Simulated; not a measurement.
# EuSi2Pd2: parallel and opposed starts

Wanted: the moments of EuSi2Pd2 and the energy of each order that was tried.

Calculated with an electronic-structure code; PBEsol with U = 6 eV on Eu f; plane-wave spin-polarised DFT, collinear, default PAW files, self-consistent single point.

This is a report of a sequence of runs, with most program output left out.

In doubt: couplings from runs with rigid moments are approximate, which bears on exchange couplings and what follows from them.

### 1. The starting structure

It takes space group I4/mmm (No. 139, tetragonal). The conventional cell has a = 4.237 Å, b = 4.237 Å, c = 9.953 Å, α = 90.00°, β = 90.00°, γ = 90.00°. Eu has 10 Si at 3.23 to 3.77 Å and 8 Pd at 3.27 Å nearest. Si has 1 Si at 2.42 Å and 4 Pd at 2.47 Å and 5 Eu at 3.23 to 3.77 Å nearest. Nearest to Pd lie 4 Si at 2.47 Å and 4 Pd at 3.00 Å and 4 Eu at 3.27 Å. Farther neighbours are not listed.

### 2. Start 1: ferro +

The density is converged from the given moments; the state reached depends on that start.

All moments start parallel, the simplest order.

The input, input.yaml:

```yaml
crystal:
  lattice:
    - [-2.1183862774, 2.1183862774, 4.9763781009]
    - [2.1183862774, -2.1183862774, 4.9763781009]
    - [2.1183862774, 2.1183862774, -4.9763781009]
  atoms:
    - { symbol: Eu, position: [0.0, 0.0, 0.0], spin: 7.0 }
    - { symbol: Si, position: [0.62154716, 0.62154716, 0.0] }
    - { symbol: Si, position: [0.37845284, 0.37845284, 0.0] }
    - { symbol: Pd, position: [0.25, 0.75, 0.5] }
    - { symbol: Pd, position: [0.75, 0.25, 0.5] }
magnetization:
  spin_polarized: true
kpoints:
  mp_grid: { grid: [12, 12, 12] }
hamiltonian:
  xc: pbesol
  hubbard:
    sites: [{ species: Eu, l: f, u_eff: 6.0 }]
    projectors: ortho-atomic
scf:
  occupations: { method: fermi_dirac, width: 0.05 }
  lower_state_search: "off"
checkpoint:
  write: ground.run
  compress: false
  write_wavefunctions: false
  write_every: 100000
```

On the command line:

```bash
$ dft run input.yaml --threads 4 --pin off --max-ram 15360MiB --backend cpu --events-out ev --progress --plain --runs-dir out
```

Wall time 39 s (4 threads of Arm Neoverse V1, shared host); peak memory 1.2 GiB; 2.4 min of CPU time.

Site moment by atom:

| atom | site moment (μB) |
| --- | --- |
| Eu1 | 6.89 |
| Si2 | 0.01 |
| Si3 | 0.01 |
| Pd4 | 0.02 |
| Pd5 | 0.02 |

The run ends ferromagnetic, with moments up to 6.89 μB.

### 3. Start 2: antiferro q=(0,0,1/2) +−

Wavevectors q are in fractions of the reciprocal vectors of the first cell as typed.

Now an order with opposed moments, at the same cutoff and smearing.

This order needs a doubled cell of 10 atoms.

input.yaml, the sections that differ from step 2:

```yaml
crystal:
  lattice:
    - [-2.1183862774, 2.1183862774, 4.9763781009]
    - [2.1183862774, -2.1183862774, 4.9763781009]
    - [4.2367725548, 4.2367725548, -9.9527562018]
  atoms:
    - { symbol: Eu, position: [0.0, 0.0, 0.0], spin: 7.0 }
    - { symbol: Eu, position: [0.0, 0.0, 0.5], spin: -7.0 }
    - { symbol: Si, position: [0.62154716, 0.62154716, 0.0] }
    - { symbol: Si, position: [0.62154716, 0.62154716, 0.5] }
    - { symbol: Si, position: [0.37845284, 0.37845284, 0.0] }
    - { symbol: Si, position: [0.37845284, 0.37845284, 0.5] }
    - { symbol: Pd, position: [0.25, 0.75, 0.25] }
    - { symbol: Pd, position: [0.25, 0.75, 0.75] }
    - { symbol: Pd, position: [0.75, 0.25, 0.25] }
    - { symbol: Pd, position: [0.75, 0.25, 0.75] }
kpoints:
  mp_grid: { grid: [12, 12, 6] }
# magnetization, hamiltonian, scf, checkpoint: as in step 2
```

It took 78 s on 4 threads; peak memory 3.3 GiB.

Site moment by atom:

| atom | site moment (μB) |
| --- | --- |
| Eu1 | 6.89 |
| Eu2 | -6.89 |
| Si3 | 0.00 |
| Si4 | 0.00 |
| Si5 | 0.00 |
| Si6 | 0.00 |
| Pd7 | 0.00 |
| Pd8 | 0.00 |
| Pd9 | 0.00 |
| Pd10 | 0.00 |

The run ends antiferromagnetic, with moments up to 6.89 μB, 0.853 meV an atom below the first run in free energy.

### 4. Order 3, typed as antiferro q=(0,1/2,0) +−

A self-consistent run from these starting moments shows which magnetic state they lead to.

The cell is doubled to 10 atoms to hold this order.

This run holds the same structure in another cell (b 5.809 → 11.617 Å, c 11.617 → 5.809 Å).

input.yaml, the sections that differ from step 3:

```yaml
crystal:
  lattice:
    - [-2.1183862774, 2.1183862774, 4.9763781009]
    - [4.2367725548, -4.2367725548, 9.9527562018]
    - [2.1183862774, 2.1183862774, -4.9763781009]
  atoms:
    - { symbol: Eu, position: [0.0, 0.0, 0.0], spin: 7.0 }
    - { symbol: Eu, position: [0.0, 0.5, 0.0], spin: -7.0 }
    - { symbol: Si, position: [0.62154716, 0.31077358, 0.0] }
    - { symbol: Si, position: [0.62154716, 0.81077358, 0.0] }
    - { symbol: Si, position: [0.37845284, 0.18922642, 0.0] }
    - { symbol: Si, position: [0.37845284, 0.68922642, 0.0] }
    - { symbol: Pd, position: [0.25, 0.375, 0.5] }
    - { symbol: Pd, position: [0.25, 0.875, 0.5] }
    - { symbol: Pd, position: [0.75, 0.125, 0.5] }
    - { symbol: Pd, position: [0.75, 0.625, 0.5] }
kpoints:
  mp_grid: { grid: [12, 6, 12] }
# magnetization, hamiltonian, scf, checkpoint: as in step 3
```

Run time: 2 min. Hardware: 4 threads; peak memory 4.7 GiB; 8 min of CPU time.

Site moment by atom:

| atom | site moment (μB) |
| --- | --- |
| Eu1 | 6.88 |
| Eu2 | -6.88 |
| Si3 | 0.00 |
| Si4 | 0.00 |
| Si5 | 0.00 |
| Si6 | 0.00 |
| Pd7 | 0.00 |
| Pd8 | 0.00 |
| Pd9 | 0.00 |
| Pd10 | 0.00 |

The run ends antiferromagnetic, with moments up to 6.88 μB, 0.309 meV an atom above the first run in free energy.

### 5. Run 4 (antiferro q=(1/2,1/2,1/2) +−)

This order needs a doubled cell of 10 atoms.

This run holds the same structure in another cell (a 5.809 → 11.617 Å, b 11.617 → 9.953 Å, c 5.809 → 4.237 Å, α 137.2 → 90.0°, β 137.2 → 68.6°, γ 62.1 → 31.0°).

input.yaml, the sections that differ from step 4:

```yaml
crystal:
  lattice:
    - [-4.2367725548, 4.2367725548, 9.9527562018]
    - [0.0, 0.0, 9.9527562018]
    - [0.0, 4.2367725548, 0.0]
  atoms:
    - { symbol: Eu, position: [0.0, 0.0, 0.0], spin: 7.0 }
    - { symbol: Eu, position: [0.5, 0.0, 0.0], spin: -7.0 }
    - { symbol: Si, position: [0.0, 0.62154716, 0.0] }
    - { symbol: Si, position: [0.5, 0.62154716, 0.0] }
    - { symbol: Si, position: [0.0, 0.37845284, 0.0] }
    - { symbol: Si, position: [0.5, 0.37845284, 0.0] }
    - { symbol: Pd, position: [0.5, 0.75, 0.5] }
    - { symbol: Pd, position: [0.0, 0.75, 0.5] }
    - { symbol: Pd, position: [0.0, 0.25, 0.5] }
    - { symbol: Pd, position: [0.5, 0.25, 0.5] }
kpoints:
  mp_grid: { grid: [6, 12, 12] }
# magnetization, hamiltonian, scf, checkpoint: as in step 4
```

It took 55 s on 4 threads; peak memory 2.3 GiB.

The run ends antiferromagnetic, with moments up to 6.89 μB, 0.924 meV an atom below the first run in free energy.

### 6. Energies of the orders

Lowest of the starts tried; no proof of the ground state. Ranking, by row:

| typed order | final state | order kept | energy over the lowest (meV an atom) | energy (meV a magnetic atom) | largest moment (μB) | net moment (μB a cell) | atoms |
| --- | --- | --- | --- | --- | --- | --- | --- |
| antiferro q=(1/2,1/2,1/2) +- | antiferromagnetic | yes | 0 | 0 | 6.885 | 0 | 10 |
| antiferro q=(0,0,1/2) +- | antiferromagnetic | yes | 0.071 | 0.356 | 6.886 | 0 | 10 |
| ferro + | ferromagnetic | yes | 0.924 | 4.619 | 6.888 | 7.205 | 5 |
| antiferro q=(0,1/2,0) +- | antiferromagnetic | yes | 1.233 | 6.165 | 6.876 | 0 | 10 |

### 7. Do the couplings give these energies?

Couplings from a run on the lowest state (rigid moments), the nearest shells, then any above a tenth of the largest J:

| pair | distance (Å) | mean J (meV) | range within the shell (meV) |
| --- | --- | --- | --- |
| Eu–Eu | 4.24 | -0.162 | 0 |
| Eu–Eu | 5.81 | -0.0575 | 0 |
| Eu–Eu | 5.99 | 0.178 | 0 |
| Eu–Eu | 8.35 | -0.0652 | 0 |
| Eu–Eu | 8.47 | 0.111 | 0 |
| Eu–Eu | 9.47 | -0.0138 | 0 |
| Eu–Eu | 9.95 | -0.0447 | 0 |
| Eu–Eu | 10.27 | -0.0121 | 0 |
| Eu–Eu | 11.62 | 0.0263 | 0 |

With E = −Σ J e·e over ordered pairs, summed pair by pair out to 11.89 Å, the orders cost (meV a magnetic atom):

| typed order | self-consistent | from the couplings |
| --- | --- | --- |
| antiferro q=(1/2,1/2,1/2) +- | 0.0 | 0.0 |
| antiferro q=(0,0,1/2) +- | 0.4 | 0.2 |
| ferro + | 4.6 | 3.2 |
| antiferro q=(0,1/2,0) +- | 6.2 | 2.1 |

### 8. What came out

| Quantity | Value |
| --- | --- |
| lowest state found | antiferromagnetic (typed antiferro q=(1/2,1/2,1/2) +−) |
| largest site moment in that state | 6.89 μB |
| net moment a cell in that state | 0 μB |
| next state | antiferromagnetic, 0.356 meV a magnetic atom higher |

What this shows: Of the runs that finished, the antiferromagnetic state from the start «antiferro q=(1/2,1/2,1/2) +−» lies lowest, with moments up to 6.89 μB, 0.36 meV a magnetic atom below the next, another antiferromagnetic state. The two lowest states lie so close that the mesh, the functional or spin–orbit coupling could swap them. The moments on Eu change by no more than 1 % between the orders, so they keep their size. The couplings rank the orders otherwise than the self-consistent runs; why was not tested. These are free energies at a smearing of 0.05 eV; extrapolated to zero width the step to the next state is 0.252 meV a magnetic atom.

**Limits.** Only free energies at a smearing of 0.05 eV are compared; with states at the Fermi level the differences shift at zero width. Only 4 distinct collinear end states were compared; further patterns, canted and longer-period orders are not in the ranking. The cell is a computed entry of a database, at its computed volume; whether it is the phase that this substance takes at low temperature was not checked, so the results belong to this structure alone. The program's own search for lower states was off in the run that this rests on. The 4f shell is half filled, so it carries no orbital moment to first order.

[Logs and program files are shortened in this print: banners, set-up blocks, solver, clock and traceback lines can be left out without a mark of their own.]

[Logs are printed without paths, hosts, clocks, repeated set-up lines and the standing remarks that a program may print on its own settings, such as how far it seeks lower states.]

[Hosts, paths, dates, database ids (printed as entryN), source tags and the programs' standing remarks are cut or masked in the printed files.]

[Where a cell is said to come from a database of computed structures, the database is the Materials Project.]
